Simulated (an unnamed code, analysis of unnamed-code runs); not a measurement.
# AlN (P6_3mc): Bi_Al, q = 0, part 2 of 2

How does the lattice of AlN (P6_3mc) respond to Bi_Al at charge 0, and which states lie at the filling edge? The model is a cell of 72 host atoms with 1 Al taken out and 1 Bi put in.

unnamed code; plane-wave PAW DFT, PBE; relaxation and single points of a defect supercell.

So far: Set-up; Relaxing the atoms, PBE.

### 3. Single point on the relaxed structure

Level of this step: plane-wave PAW DFT, PBE; single point of a neutral defect supercell on the structure relaxed with PBE; PAW set soft_1 (unnamed code).

The relaxed structure is kept and the sampling changed to a 2×2×2 shifted mesh. This run also reports how far each state near the gap is spread.

The sampling is now a 2×2×2 shifted mesh.

q0.point/input.yaml

```yaml
crystal:
  checkpoint: "../q0.relax_smeared.run"
  host: checkpoint
basis:
  ecutwfc: 420
  xc_grid: 2
hamiltonian:
  xc: pbe
  pseudopotentials: { kind: paw, paw: { folder: soft_1 } }
kpoints:
  mp_grid: { grid: [2, 2, 2], shift: [0.5, 0.5, 0.5] }
scf:
  occupations: { method: fermi_dirac, width: 0.01 }
  max_iter: 80
output:
  forces: true
  eigenvalues: true
  charged_corrections:
    epsilon: [4.49, 4.49, 4.72]
    static_epsilon: [8.15, 8.15, 9.65]
    defect_position: [0.444444, 0.555556, 0.499618]
  eigenstates: { localisation: true }
  populations: true
  band_densities: [{ bands: [v1, v1] }, { bands: [c1, c1] }]
  write_density: true
  write_potential: true
  volumetric_format: npy
checkpoint:
  read: "../q0.relax_smeared.run"
  write: "../q0.point.run"
  compress: false
  write_wavefunctions: false
  write_every: 100000
```

Launch:

```
dft run input.yaml --threads 4 --pin off --max-ram 7536MiB --backend cpu --events-out ev --progress --plain --runs-dir out
```

Numbers of over 12 decimals in the logs are rounded to 6 here.

What it wrote:

```text
[...]
Warning: the atoms were moved onto the symmetric positions of the space group found under crystal.symmetry.tolerance 1.0e-5 (fractional; [...]
Warning: crystal.symmetry: narrowed to the stabiliser of the k-point mesh — unitary ops 6 → 2; [...]
Warning: checkpoint.read: the run can stay near the saved state's solution: 11 site(s) moved relative to the saved geometry (max |Δs| = 3.767e-6 fractional); [...]
crystal.checkpoint: the structure is that of <dir>, a `relax` run, at its step 8: its result, under pbe at a charge of 0 e; 72 atoms read, 0 with a starting moment; crystal.structure_sha256 for this input is
[...]
Crystal: 72 atoms, lattice volume = 766.132 Å³
Basis set: ecut = 420 eV, 14913 PW (Γ), exchange–correlation on 128×128×144 points (8 copies of the dense FFT grid, shifted against one another)
Bands: 222, of which v1, the nominal top of the filled ones, is band 150 counted from 1 (149 counted from 0)
Symmetry: 2 space group operations
k-points: 3 of 8 (time reversal used)
[...]
iter 1 solved again at ethr=3.95e-5 eV; its pass at ethr=3.10e-3 eV (dr2=1.19e-1 eV) is discarded
[...]
SCF iter   6: F=-45127.914476 eV  HF=-45127.914476 eV  |F-HF|=7.36e-9  |Δ(HF+E_count)|=   2.44e-7  Δρ=3.46e-6  dr2=8.55e-8  ethr=3.33e-11  ⟨swp⟩=12.0  Hψ=4631  notcnv=0
SCF 1 converged in 6 iterations: F = -45127.914476 eV  dr2 = 8.55e-8
[...]
SCF converged after 6 iterations
Free energy (F): -45127.914476 eV
[...]
Internal energy: -45127.914476 eV  (E = F + TS)
E sigma→0 (E₀):  -45127.914476 eV
Fermi energy:    10.232420 eV
[...]
--- Forces (eV/Å), atoms counted from 1 ---
  atom   1  Al     0.00040204     0.01578461     0.07583425
  atom   2  Al     0.04785373    -0.01257335     0.09979377
  [... 7 atoms left out ...]
  atom  10  Al     0.01354927     0.05065834     0.10124200
  atom  11  N     -0.04188380    -0.02657570    -0.13152163
  [... 22 atoms left out ...]
  atom  34  Bi    -0.00261446     0.00150946     0.04154729
  atom  35  N      0.04545518    -0.02624356    -0.13172654
  atom  36  N     -0.00126854     0.00073239    -0.03759519
  [... 3 atoms left out ...]
  atom  40  N     -0.00009414     0.00005435    -0.11119310
  [... 1 atom left out ...]
  atom  42  Al    -0.03709677    -0.03706318     0.10124200
  atom  43  N      0.00207333     0.04956028    -0.13152163
  [... 22 atoms left out ...]
  atom  66  Al     0.03481570    -0.03515587     0.09979377
  [... 6 atoms left out ...]
  max |Σ_I F_I| component: 2.57e-4 eV/Å
--- Band table (eV) ---
[...]
[... further k-points left out ...]
--- Löwdin populations: 72 sites ---
  site symbol       q [e]
     0     Al      1.9218
     1     Al      1.9431
  [... 7 atoms left out ...]
     9     Al      1.9431
    10      N      5.9791
  [... 22 atoms left out ...]
    33     Bi     13.7069
    34      N      5.9789
    35      N      6.0071
  [... 3 atoms left out ...]
    39      N      6.0236
  [... 1 atom left out ...]
    41     Al      1.9431
    42      N      5.9791
  [... 22 atoms left out ...]
    65     Al      1.9431
  [... 6 atoms left out ...]
  spilling = 0.007595 (of n_electrons = 300.000000)
--- Band densities, each state counted as filled ---
  window                                       electrons  max residual (eV)  cut levels
  bands: [v1, v1]                               2.000000             1.4e-9           0
  bands: [c1, c1]                               2.000000             1.7e-4           0
```

The job ended after 31 s (4 threads of Arm Neoverse V2, shared host; peak memory 2.5 GiB; 2.1 min of CPU time).

Reading the cycles: dr2 is the Hartree energy of the density residual (eV), the measure of convergence; HF is the Harris–Foulkes estimate of the energy, which meets the free energy F at convergence.

Under PBE at a 2×2×2 shifted mesh the largest force component on this structure is 0.13 eV/Å, so it isn't at rest in these settings.

From eigenstates.tsv, first k-point; energies on the run's zero. The participation number counts the atoms that a state is spread over, of 72; bands count from 0.

| spin | band | energy (eV) | occupation | participation | largest share on | share |
| --- | --- | --- | --- | --- | --- | --- |
| both | 144 | 6.885 | 2.00 | 18.0 | N36 | 0.17 |
| both | 145 | 6.961 | 2.00 | 38.5 | N12 | 0.06 |
| both | 146 | 7.004 | 2.00 | 33.3 | N40 | 0.07 |
| both | 147 | 7.024 | 2.00 | 38.7 | N4 | 0.05 |
| both | 148 | 7.175 | 2.00 | 33.1 | N15 | 0.07 |
| both | 149 | 9.017 | 2.00 | 7.6 | N40 | 0.25 |
| both | 150 | 11.471 | 0.00 | 11.1 | Bi34 | 0.24 |
| both | 151 | 11.612 | 0.00 | 9.9 | Bi34 | 0.26 |
| both | 152 | 12.223 | 0.00 | 11.3 | Bi34 | 0.25 |
| both | 153 | 12.619 | 0.00 | 63.9 | N3 | 0.03 |
| both | 154 | 12.669 | 0.00 | 59.6 | Bi34 | 0.04 |

Under PBE at the first k-point of a 2×2×2 shifted mesh, the highest filled state is spread over 8 of 72 atoms, and the lowest empty one, 2.45 eV above it, is spread over 11 of 72 atoms.

Valence electrons by atom (Löwdin), nearest atoms first, with the excess over far atoms of the same element, which can also hold differences between inequivalent host sites (the log counts sites from 0):

| atom | distance from the centre (Å) | electrons | excess |
| --- | --- | --- | --- |
| Bi34 | 0.11 | 13.707 | - |
| N43 | 2.17 | 5.979 | -0.040 |
| N11 | 2.17 | 5.979 | -0.040 |
| N35 | 2.18 | 5.979 | -0.041 |
| N40 | 2.58 | 6.024 | 0.004 |
| N36 | 3.15 | 6.007 | -0.012 |
| Al42 | 3.16 | 1.943 | 0.021 |
| Al10 | 3.16 | 1.943 | 0.021 |

Smooth density of the highest filled band in the ac plane at fractional y = 0.556, through the centre, with atoms of Al and N and Bi within 0.45 Å of it.

Values in units of 1e-1 Å⁻³, 13 rows by 16 columns, each cell a mean:
```
0.0 0.0 0.0 0.0 0.0 0.0 0.0 0.1 0.0 0.0 0.0 0.0 0.0 0.0 0.0 0.0
0.0 0.0 0.0 0.0 0.0 0.1 0.5 0.8 0.3 0.0 0.0 0.0 0.0 0.0 0.0 0.0
0.0 0.0 0.0 0.0 0.0 0.1 1.4 3.6 0.5 0.0 0.0 0.0 0.0 0.0 0.0 0.0
0.0 0.0 0.0 0.0 0.0 0.1 1.9 4.6 0.6 0.0 0.0 0.0 0.0 0.0 0.0 0.0
0.0 0.0 0.0 0.0 0.0 0.0 0.2 0.4 0.1 0.0 0.0 0.0 0.0 0.0 0.0 0.0
0.0 0.0 0.0 0.0 0.0 0.3 0.5 0.2 0.5 0.2 0.0 0.0 0.0 0.0 0.0 0.0
0.0 0.0 0.0 0.0 0.0 0.1 0.2 0.1 0.3 0.1 0.0 0.0 0.0 0.0 0.0 0.0
0.0 0.0 0.0 0.0 0.1 0.0 0.1 0.2 0.1 0.1 0.1 0.0 0.0 0.0 0.0 0.0
0.0 0.0 0.0 0.0 0.0 0.0 0.0 0.0 0.0 0.0 0.0 0.0 0.0 0.0 0.0 0.0
0.0 0.0 0.0 0.0 0.0 0.0 0.0 0.0 0.0 0.0 0.0 0.0 0.0 0.0 0.0 0.0
0.0 0.0 0.0 0.0 0.0 0.0 0.0 0.0 0.0 0.0 0.0 0.0 0.1 0.0 0.0 0.0
0.0 0.0 0.0 0.0 0.0 0.0 0.0 0.0 0.0 0.0 0.0 0.0 0.0 0.0 0.0 0.0
0.0 0.0 0.0 0.0 0.0 0.0 0.0 0.0 0.0 0.0 0.0 0.0 0.0 0.0 0.0 0.0
```
Columns run along a (9.4 Å), rows up along c (10.0 Å). Atoms in or near the plane, at fractional coordinates: Al at (0.11, 0.50), N at (0.11, 0.19), Al at (0.11, 0.00), N at (0.11, 0.69), Bi at (0.44, 0.51), N at (0.44, 0.19), Al at (0.44, 0.98), N at (0.44, 0.76), Al at (0.78, 0.50), N at (0.78, 0.19), Al at (0.78, 0.00), N at (0.78, 0.69).

Smooth density of the lowest empty band in the ac plane at fractional y = 0.556, through the centre, with atoms of Al and N and Bi within 0.45 Å of it.

Ten steps, logarithmic in the rise over the least value, from '0' (0.000 Å⁻³) to '9' (0.068 Å⁻³), each cell a mean:
```
00000000000000000000000000
00000000011000000000000000
01100001122101110000010000
22100012344213332100012222
43200123456556533210023444
44212222357787422221134454
44445212114465121135454444
22576235543113554247742232
02564257775246777525641010
02321568886358998641331000
12113678987887998753011000
11003567888998887652001000
11111235787777765321101100
01233223566315543223321000
01344321234312222234321000
01233320011100111233210000
00011210000000001121000000
01221000000000000001321000
02553100001210000024642000
01342100000110000013421000
01220000000000000001221000
11210000000000000000121111
11100000000000000000011111
10000000000000000000000000
```
Columns run along a (9.4 Å), rows up along c (10.0 Å). Atoms in or near the plane, at fractional coordinates: Al at (0.11, 0.50), N at (0.11, 0.19), Al at (0.11, 0.00), N at (0.11, 0.69), Bi at (0.44, 0.51), N at (0.44, 0.19), Al at (0.44, 0.98), N at (0.44, 0.76), Al at (0.78, 0.50), N at (0.78, 0.19), Al at (0.78, 0.00), N at (0.78, 0.69).

Valence density in the ac plane at fractional y = 0.556, through the centre, with atoms of Al and N and Bi within 0.45 Å of it. It is the smooth field of the valence electrons, not physical close to the nuclei.

Values in e/Å³, 13 rows by 16 columns, each cell a mean:
```
0.3 0.1 0.1 0.3 0.4 0.3 0.1 0.1 0.2 0.4 0.4 0.2 0.1 0.2 0.4 0.5
0.2 0.1 0.1 0.2 0.2 0.2 0.3 0.3 0.2 0.2 0.2 0.1 0.1 0.1 0.2 0.3
0.2 0.3 0.3 0.2 0.1 0.4 1.6 2.3 0.9 0.2 0.1 0.2 0.4 0.3 0.2 0.1
0.6 2.3 2.3 0.6 0.2 0.4 1.7 2.5 1.0 0.2 0.3 1.2 2.7 1.6 0.3 0.2
0.5 2.0 1.9 0.5 0.1 0.2 0.4 0.5 0.3 0.1 0.2 0.9 2.3 1.3 0.3 0.1
0.2 0.3 0.3 0.2 0.1 0.4 2.5 3.7 1.4 0.2 0.1 0.2 0.3 0.3 0.1 0.1
0.3 0.1 0.1 0.2 0.3 0.7 4.1 6.3 2.3 0.4 0.3 0.2 0.1 0.1 0.3 0.4
0.3 0.1 0.2 0.3 0.3 0.3 0.7 1.1 0.5 0.3 0.3 0.2 0.1 0.2 0.3 0.4
0.1 0.1 0.1 0.1 0.1 0.1 0.1 0.1 0.1 0.1 0.1 0.1 0.1 0.1 0.1 0.2
0.4 1.1 1.0 0.3 0.1 0.3 0.8 1.1 0.5 0.2 0.2 0.5 1.2 0.8 0.3 0.2
0.8 3.0 2.6 0.6 0.2 0.4 2.2 3.2 1.2 0.2 0.2 1.2 3.2 2.1 0.4 0.2
0.3 0.9 0.8 0.2 0.1 0.2 0.7 1.0 0.4 0.1 0.1 0.4 1.0 0.7 0.2 0.1
0.2 0.1 0.1 0.2 0.2 0.2 0.1 0.1 0.2 0.2 0.2 0.2 0.1 0.1 0.2 0.2
```
Columns run along a (9.4 Å), rows up along c (10.0 Å). Atoms in or near the plane, at fractional coordinates: Al at (0.11, 0.50), N at (0.11, 0.19), Al at (0.11, 0.00), N at (0.11, 0.69), Bi at (0.44, 0.51), N at (0.44, 0.19), Al at (0.44, 0.98), N at (0.44, 0.76), Al at (0.78, 0.50), N at (0.78, 0.19), Al at (0.78, 0.00), N at (0.78, 0.69).

From the caveats of place-levels on the PBE run of this state at a 2×2×2 shifted mesh, each cut to its opening words:

- charge 0: its displacements don't fall off away from the defect: farther atoms stand 0.034 Å off the host's places

### 4. Outcome

| Quantity | Value |
| --- | --- |
| charge | 0 |
| total moment | none, the run has no spin polarisation |
| energy gained in the first finished relaxation of this state as set up | 7.68 eV, from the randomly displaced start |
| largest displacement from the ideal sites | 0.66 Å |
| neighbours of Bi34 | N 2.21, N 2.21, N 2.21, N 2.47, Al 3.15, Al 3.15, Al 3.15, Al 3.17, Al 3.17, Al 3.17, Al 3.17, Al 3.17, Al 3.17 Å |
| move of Bi34 off its site | 0.11 Å |
| highest filled state at the first k-point | spread over 8 of 72 atoms |
| lowest empty state at the first k-point | 2.45 eV above it, spread over 11 of 72 atoms |

**Reading.** At charge 0 the cell relaxes by 7.68 eV from its start (a figure that depends in part on that start) in its first finished relaxation; after the last one (PBE) atoms stand up to 0.66 Å from the ideal sites; at the first k-point the highest filled state is spread over 8 of 72 atoms and the lowest empty one lies 2.45 eV above it. place-levels (PBE) holds charge 0 at 0 μB, and puts (+1/0) at 1.68 eV above the valence top, with a gap of 4.02 eV. The energy fell by 7.676 eV from the randomly displaced start; against the sites as typed, N40 ends farthest off, by 0.66 Å, once the mean shift is taken out. Limits: PBE makes the gap too small and tends to spread out bound carriers; spin–orbit coupling, which can matter with heavy atoms, is left out; force components of up to 0.13 eV/Å remain in a run at the final settings.

[Logs are printed without paths, hosts, clocks, repeated set-up lines and the standing remarks that a program may print on its own settings, such as how far it seeks lower states.]

[Hosts, paths, dates, database ids (printed as entryN), source tags and the programs' standing remarks are cut or masked in the printed files.]

[A defect's name tells the site on which it was built; relaxed atoms can leave that site.]

[For some hosts the program warned that the k-mesh of the response run may be too coarse for force constants and the static dielectric constant; such warnings are not shown here.]
